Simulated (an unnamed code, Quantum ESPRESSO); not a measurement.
# Bilayer H-MoS2: surface electronic structure, part 3 of 6

How far below the vacuum do the levels of bilayer H-MoS2 lie, and where along the normal do they sit?

From the literature, measured:
- Band energy, upper valence subband at Gamma (VB maximum), binding energy against Fermi level (approximate): 1.3 eV (ARPES; MBE-grown, nominal 1.4 ML, bilayer growth on graphene/Ir(111); 20 K; Mixed-thickness sample (1.4 ML total coverage); relative to the substrate-dependent Fermi level). “Narrow photoluminescence peak of epitaxial MoS2 on graphene/Ir(111)”, 2018, arxiv:1809.01886.
- Band energy, valence band maximum at Gamma relative to Fermi level, bilayer: -1.25 eV (ARPES; CVD bilayer flake transferred onto epitaxial graphene on SiC; 300 K; Referenced to the Fermi level, so depends on doping and band alignment with the graphene/SiC substrate). “Large area molybdenum disulphide- epitaxial graphene vertical Van der Waals heterostructures”, 2016, pmc:4894673.
- Band energy, shift of valence band maximum towards Fermi level from monolayer to bilayer: 0.15 eV (spatially resolved valence-band photoemission (XPEEM); APCVD-grown islands on graphite; 20 K; Difference between two island locations on HOPG, from angle-integrated spectra relative to Fermi level; measurement temperature not shown in the passage). “Inter-Layer Coupling Induced Valence Band Edge Shift in Mono- to Few-Layer MoS2”, 2017, pmc:5233980.

The unnamed code and Quantum ESPRESSO 7.5; DFT, PBEsol, plane-wave PAW, default files, scalar-relativistic (the session's first sound run).

So far, gap on the k-mesh (eV): step 2 (the crystal that the slab is cut from) 0.841.

**4. Bands by layer (continued)**

The DOS has structure finer than the step of the table below, so its rows give means over 1 eV, whole bins alone (the curve runs from -16.9 to 2.22 eV). Peaks (eV: height): total -12.8: 9.55, -3.8: 8.25, -1.5: 7.19, 1.8: 9.29; S 3p -5.9: 3.90, -4.5: 4.11, -3.8: 4.95, -2.5: 4.51; Mo 4d -3.8: 2.90, -2.6: 2.23, -1.4: 3.70, 1.8: 6.03; S 3s -12.8: 7.58; Mo 5p* -3.8: 0.151, -2.3: 0.155, -1.4: 0.166, 2.1: 0.406.

* holds the states left over by the projection beside any projected weight of its own. DOS against E, zero at the valence-band maximum; means over each step; values in states/eV/cell:

```csv
E (eV),total,S 3p,Mo 4d,S 3s,Mo 5p*,Mo 5s
-16,0,0,0,0,0,1.0e-6
-15,0.474,0.0121,0.00407,0.269,0.00202,0.186
-14,1.54,0.0703,0.0589,1.09,0.0184,0.295
-13,5.86,0.166,0.800,4.67,0.0593,0.150
-12,0.134,0.00210,0.0227,0.107,0.00113,4.9e-4
-11,0,0,0,0,0,0
-10,0,0,0,0,0,0
-9,0,0,0,0,0,0
-8,0,0,0,0,0,0
-7,0.750,0.491,0.183,0.0243,0.0109,0.0408
-6,4.92,3.06,1.54,0.106,0.0802,0.127
-5,3.45,2.14,0.977,0.193,0.0666,0.0743
-4,5.75,3.42,1.89,0.240,0.108,0.0935
-3,4.40,2.59,1.59,0.119,0.0895,0.0177
-2,5.07,3.50,1.30,0.109,0.124,0.0293
-1,3.55,1.35,2.03,0.0494,0.0798,0.0294
0,0.126,0.0578,0.0587,0.00672,0.00199,4.3e-4
1,1.18,0.385,0.708,0.0244,0.0503,0.0132
```

This run's widths, added to any smearing of the DOS itself: Gaussian 0.2 eV, Lorentzian 0.2 eV. The intensity by binding energy, zero at the valence-band maximum; values in % of the maximum within 13 eV:

```csv
binding energy (eV),21.2 eV,60 eV,1486.7 eV,9251.7 eV
-1.0,1.18,0.835,0.466,0.114
-0.5,1.87,1.30,0.736,0.171
0.0,5.14,3.43,2.07,0.484
0.5,15.2,9.86,6.07,1.22
1.0,64.5,42.0,25.1,4.33
1.5,94.2,64.7,35.3,6.70
2.0,67.4,50.1,23.3,5.04
2.5,89.7,65.8,32.9,7.64
3.0,69.2,49.1,25.8,5.56
3.5,68.6,48.2,25.5,5.35
4.0,85.8,63.0,32.7,8.23
4.5,81.9,63.8,34.2,12.2
5.0,49.9,37.7,19.9,6.20
5.5,47.5,35.1,17.7,4.50
6.0,78.2,56.1,28.7,7.04
6.5,46.1,32.7,17.2,4.81
7.0,10.1,7.38,3.94,1.29
7.5,2.53,1.94,1.07,0.382
8.0,1.42,1.16,0.675,0.289
8.5,0.958,0.864,0.536,0.276
9.0,0.707,0.729,0.488,0.298
9.5,0.550,0.682,0.496,0.351
10.0,0.443,0.708,0.561,0.448
10.5,0.366,0.827,0.708,0.619
11.0,0.309,1.12,1.02,0.953
11.5,-,1.86,1.78,1.73
12.0,-,4.67,4.59,4.55
12.5,-,44.6,44.0,43.6
13.0,-,87.5,88.9,90.1
13.5,-,42.3,43.7,46.6
14.0,-,17.6,19.0,21.7
14.5,-,11.0,12.3,15.0
15.0,-,5.18,6.03,7.62
15.5,-,1.16,1.24,1.42
16.0,-,0.627,0.630,0.673
16.5,-,0.434,0.423,0.436
```

Maxima picked by a test of local sharpness, so broad peaks and shoulders can be missing; peaks within 0.45 eV of a curve's cut are left out. Valence peaks, by row:

| photon energy (eV) | binding energy (eV) | height (% of the maximum within 13 eV) | main shell | its share (%) |
| --- | --- | --- | --- | --- |
| 21.2 | 5.909 | 78.42 | Mo 4d | 51.16 |
| 21.2 | 4.409 | 83.65 | Mo 4d | 50.5 |
| 21.2 | 3.809 | 96.27 | Mo 4d | 55.65 |
| 21.2 | 2.559 | 90.29 | S 3p | 50.02 |
| 21.2 | 1.409 | 100 | Mo 4d | 68.2 |
| 60 | 12.81 | 100 | S 3s | 82.86 |
| 60 | 5.909 | 56.76 | S 3p | 54.91 |
| 60 | 4.409 | 65.18 | S 3p | 52.38 |
| 60 | 3.809 | 68.9 | S 3p | 50.51 |
| 60 | 2.509 | 66.09 | S 3p | 56.76 |
| 60 | 1.409 | 67.74 | Mo 4d | 59.24 |
| 1487 | 12.81 | 100 | S 3s | 88.22 |
| 1487 | 5.909 | 28.86 | Mo 4d | 57.5 |
| 1487 | 4.459 | 34.94 | Mo 4d | 50.08 |
| 1487 | 3.809 | 35.99 | Mo 4d | 61.56 |
| 1487 | 2.559 | 33.37 | Mo 4d | 55.79 |
| 1487 | 1.409 | 38.01 | Mo 4d | 74.2 |
| 9252 | 12.86 | 100 | S 3s | 97.19 |
| 9252 | 5.909 | 7.115 | S 3s | 31.69 |
| 9252 | 4.459 | 12.52 | S 3s | 55.26 |
| 9252 | 2.559 | 7.758 | S 3s | 43.73 |
| 9252 | 1.409 | 7.086 | Mo 4d | 52.9 |

From the valence-band maximum. Planar mean, electrostatic potential against z:

z (Å), planar mean, electrostatic potential (eV) and a bar from the least value:
```
      0.0        5.3 ##############################
      0.5        5.3 ##############################
      1.0        5.3 ##############################
      1.5        5.3 ##############################
      2.0        5.3 ##############################
      2.5        5.3 ##############################
      3.0        5.3 ##############################
      3.5        5.3 ##############################
      4.0        5.3 ##############################
      4.5        5.3 ##############################
      5.0        5.3 ##############################
      5.5        5.2 ##############################
      6.0        5.0 ##############################
      6.5        3.9 ############################
      7.0       -1.7 ######################
      7.5       -8.3 ##############
      8.0       -8.5 #############
      8.5       -8.5 #############
      9.0      -18.2 ##
      9.5      -17.1 ###
     10.0       -7.7 ##############
     10.5       -8.8 #############
     11.0       -7.9 ##############
     11.5       -0.5 #######################
     12.0        3.8 ############################
     12.5        2.9 ###########################
     13.0       -4.2 ##################
     13.5       -8.8 #############
     14.0       -7.8 ##############
     14.5      -11.1 ##########
     15.0      -19.6 
     15.5      -14.5 ######
     16.0       -7.2 ###############
     16.5       -8.9 #############
     17.0       -6.6 ################
     17.5        1.6 ##########################
     18.0        4.6 #############################
     18.5        5.2 ##############################
     19.0        5.3 ##############################
     19.5        5.3 ##############################
     20.0        5.3 ##############################
     20.5        5.3 ##############################
     21.0        5.3 ##############################
     21.5        5.3 ##############################
     22.0        5.3 ##############################
     22.5        5.3 ##############################
     23.0        5.3 ##############################
     23.5        5.3 ##############################
     24.0        5.3 ##############################
```

Shapes are the site's partial DOS without matrix elements, which overweights lines from ligand s bands. Intensity against emission energy less the core level's binding energy, zero at the valence-band maximum; read off at these points; values in % of the unpolarised maximum:

```csv
emission energy less the core level's binding energy (eV),S K-beta,"S K-beta, E along x","S K-beta, E along y","S K-beta, E along z","S L2,3",Mo L-beta2
-16.50,0.404,0.394,0.394,0.425,0.109,2.74
-16.00,0.478,0.464,0.464,0.508,0.170,3.36
-15.50,0.625,0.595,0.595,0.685,0.666,4.30
-15.00,1.000,0.926,0.926,1.15,5.41,5.83
-14.50,1.67,1.59,1.59,1.83,11.5,8.38
-14.00,2.60,2.58,2.58,2.63,19.5,12.6
-13.50,3.90,3.92,3.92,3.87,47.9,18.6
-13.00,4.45,4.12,4.12,5.11,95.2,23.2
-12.50,2.82,2.36,2.36,3.74,50.1,21.3
-12.00,1.49,1.35,1.35,1.78,2.55,15.3
-11.50,1.23,1.19,1.19,1.32,0.500,10.8
-11.00,1.27,1.26,1.26,1.30,0.259,8.64
-10.50,1.43,1.43,1.43,1.43,0.163,7.89
-10.00,1.68,1.70,1.70,1.65,0.114,8.00
-9.50,2.06,2.10,2.10,2.00,0.0855,8.79
-9.00,2.64,2.70,2.70,2.52,0.0683,10.3
-8.50,3.59,3.70,3.70,3.38,0.0581,12.9
-8.00,5.37,5.57,5.57,4.97,0.0539,17.2
-7.50,9.77,10.2,10.2,8.99,0.0674,24.8
-7.00,24.3,25.5,25.5,21.8,0.435,37.4
-6.50,55.6,60.7,60.7,45.6,1.41,54.2
-6.00,77.2,86.9,86.9,57.7,2.13,67.9
-5.50,68.1,73.8,73.8,56.8,1.89,74.4
-5.00,70.0,64.9,64.9,80.1,3.48,80.8
-4.50,87.6,77.5,77.5,108,6.90,90.3
-4.08,92.1,90.9,90.9,94.4,4.55,96.9
-4.00,91.8,92.9,92.9,89.7,3.99,97.8
-3.88,90.8,94.7,94.7,83.1,3.35,98.8
-3.50,81.5,87.6,87.6,69.1,1.90,100.0
-3.00,82.3,80.7,80.7,85.5,2.16,99.3
-2.50,98.7,87.4,87.4,121,3.42,97.6
-2.38,99.9,87.8,87.8,124,3.17,97.1
-2.28,99.5,87.0,87.0,124,2.85,96.7
-2.00,92.7,79.8,79.8,118,1.92,96.1
-1.50,72.5,60.5,60.5,96.4,1.58,94.4
-1.00,42.6,36.0,36.0,55.9,0.812,81.7
-0.50,19.0,15.8,15.8,25.3,0.362,58.3
0.00,9.25,7.32,7.32,13.1,0.163,37.7
0.50,5.19,4.35,4.35,6.86,0.0248,24.7
1.00,3.45,3.02,3.02,4.31,0.0140,17.1
```

Recipe: projected DOS times atomic cross section and asymmetry factor (linear light, 0° from the polarisation), occupied states only, Fermi edge at 300 K, a Lorentzian width of 0.2 eV growing by 0 eV per eV of binding energy, and a resolution of 0.2 eV. Each atom is damped by exp[−depth/(λ cos θ)], θ = 45° from the normal, λ from the universal curve. Curves are cut 10 eV under the photon energy, above any shell that the free atom's threshold puts out of reach, or at the lower edge of the window: 11.2 eV at 21.2 eV, 16.9 eV at 60 eV, 16.9 eV at 1486.7 eV and 16.9 eV at 9251.7 eV. A star in tables and legends marks shells that hold the states left over by the projection (1.1 % of the filled ones), a stand-in for orbitals that the files don't project on. Matrix elements of the solid and inelastic losses aren't modelled, nor non-dipole terms, which matter above 3 keV.

How the area divides among the shells (%):

```
shell  21.2 eV  60 eV  1486.7 eV  9251.7 eV
 S 3s      0.0   25.2       41.3       79.7
 S 3p     45.1   38.2       18.2        4.3
Mo 5s      0.0    0.4        1.3        6.5
Mo 4d     54.8   36.3       38.9        9.1
```

Regions along c: top from 14.3 to 20.6 Å, middle from 10.0 to 14.3 Å.

States with weight above 0.08 nearest the zero at K of the zone, within the window kept, -7.0 to 2.5 eV (levels that the program groups as degenerate share a row):

```
E (eV)  weight, total  weight, top  weight, middle
 -5.56           2.00         0.49            1.02
 -5.05           1.00         0.33            0.33
 -4.82           1.00         0.30            0.39
 -4.37           2.00         0.69            0.62
 -3.67           2.00         0.69            0.63
 -2.78           2.00         0.58            0.84
 -0.73           1.00         0.43            0.14
 -0.58           1.00         0.44            0.12
  1.27           2.00         0.88            0.25
  1.93           1.00         0.35            0.31
```

States with weight above 0.08 nearest the zero at Γ of the zone, within the window kept, -7.0 to 2.5 eV (levels that the program groups as degenerate share a row):

| E (eV) | weight, total | weight, top | weight, middle |
| --- | --- | --- | --- |
| -3.24 | 2.00 | 0.82 | 0.37 |
| -3.23 | 2.00 | 0.83 | 0.34 |
| -2.08 | 2.00 | 0.72 | 0.56 |
| -2.04 | 2.00 | 0.73 | 0.55 |
| -1.92 | 1.00 | 0.39 | 0.22 |
| -1.01 | 1.00 | 0.40 | 0.19 |
| 0.00 | 1.00 | 0.24 | 0.52 |
| 2.27 | 2.00 | 0.53 | 0.94 |
| 2.32 | 2.00 | 0.70 | 0.60 |
| 2.50 | 2.00 | 0.80 | 0.40 |

States with weight above 0.08 nearest the zero at M of the zone, within the window kept, -7.0 to 2.5 eV (levels that the program groups as degenerate share a row):

```
E (eV)  weight, total  weight, top  weight, middle
 -2.78           1.00         0.29            0.42
 -2.55           1.00         0.32            0.37
 -1.58           1.00         0.29            0.42
 -1.39           1.00         0.39            0.22
 -1.39           1.00         0.29            0.42
 -1.30           1.00         0.37            0.25
  1.84           1.00         0.47            0.06
  1.88           1.00         0.47            0.05
  2.25           1.00         0.42            0.16
  2.47           1.00         0.43            0.13
```

The largest force component on a free atom is 0.097 eV/Å. The relaxation held a dispersion term that this run leaves out, so the two needn't agree; the term doesn't enter the levels.

Measured cost of this study's runs, whether or not they are used above (MoS2, 6 atoms), on shared hosts:

| program | run | level | k-mesh | cutoff | dense mesh | hardware | wall time |
| --- | --- | --- | --- | --- | --- | --- | --- |
| unnamed code | SCF, fields at the nuclei and DOS | PBEsol | 12×12×4 | 420 eV | 18×18×4 | 4 threads of Arm Neoverse V1 | 9.7 s |
| unnamed code | cell relaxation | PBEsol+D3(BJ) | 12×12×1 | 420 eV | – | 4 threads of Arm Neoverse V1 | 15 s |
| unnamed code | SCF, states at listed k-points, fields at the nuclei and DOS | PBEsol | 12×12×1 | 420 eV | – | 4 threads of Arm Neoverse V1 | 8.3 s |

Each time is that of one step. Some steps read the files of earlier runs, which need not all be listed here.

(Continued in part 4 of 6.)

[Logs are printed without paths, hosts, clocks, repeated set-up lines and the standing remarks that a program may print on its own settings, such as how far it seeks lower states.]

[Hosts, paths, dates, database ids (printed as entryN), source tags and the programs' standing remarks are cut or masked in the printed files.]

[Maps of the electrostatic potential energy from the unnamed code leave out the sawtooth potential of an applied field or a dipole correction, so their vacuum need not be flat; work functions include it.]
